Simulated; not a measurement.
Computed results, one entry a study.

## Magnetic state of YCo2Ge2 from several starts

Symmetry: I4/mmm, No. 139, tetragonal system. Conventional cell: a = 3.970 Å, b = 3.970 Å, c = 10.060 Å, α = 90.00°, β = 90.00°, γ = 90.00°. Nearest to Y lie 8 Ge at 3.09 Å and 8 Co at 3.20 Å. Co has 4 Ge at 2.33 Å and 4 Co at 2.81 Å and 4 Y at 3.20 Å nearest. Ge has 4 Co at 2.33 Å and 1 Ge at 2.59 Å and 4 Y at 3.09 Å nearest. Farther neighbours are not listed.

```xyz
5
Lattice="-1.9850 1.9850 5.0300 1.9850 -1.9850 5.0300 1.9850 1.9850 -5.0300" Properties=species:S:1:pos:R:3 pbc="T T T"
Y     0.0000    0.0000    0.0000
Co    0.0000    1.9850    2.5150
Co    1.9850    0.0000    2.5150
Ge    0.0000    0.0000    6.3265
Ge    0.0000    0.0000    3.7335
```

| Item | Value |
| --- | --- |
| method | PBEsol; plane-wave spin-polarised DFT, collinear, PAW, self-consistent single point; PAW set soft_1 (and 1 further level or step) |
| program | unnamed code |
| settings of one run | cutoff 420 eV, 14×14×14 k-mesh, Fermi-Dirac occupations, smearing width 0.1 eV, search for lower states off, start orbitals atoms, PAW set soft 1 |
| cost | 2 runs, 4.2 min in all on 4 threads of Arm Neoverse V1, shared host (the runs of this entry) |
| notes | The program’s warnings: seeded moment not kept. Functional: PBEsol. The cell is a database entry; whether it is the phase that this substance takes at low temperature was not checked, so the results belong to this structure alone. The program’s own search for lower states was off in the run that this rests on. |
| lowest state found | non-magnetic |
| starts that kept a moment | 0 of 2 |

None of the 2 starts keeps a moment, so these runs find no magnetism at this level; orders in larger cells may still exist. The runs' energies spread over under 0.001 meV an atom.

[Logs and program files are shortened in this print: banners, set-up blocks, solver, clock and traceback lines can be left out without a mark of their own.]

[Logs are printed without paths, hosts, clocks, repeated set-up lines and the standing remarks that a program may print on its own settings, such as how far it seeks lower states.]

[Hosts, paths, dates, database ids (printed as entryN), source tags and the programs' standing remarks are cut or masked in the printed files.]

[Where a cell is said to come from a database of computed structures, the database is the Materials Project.]
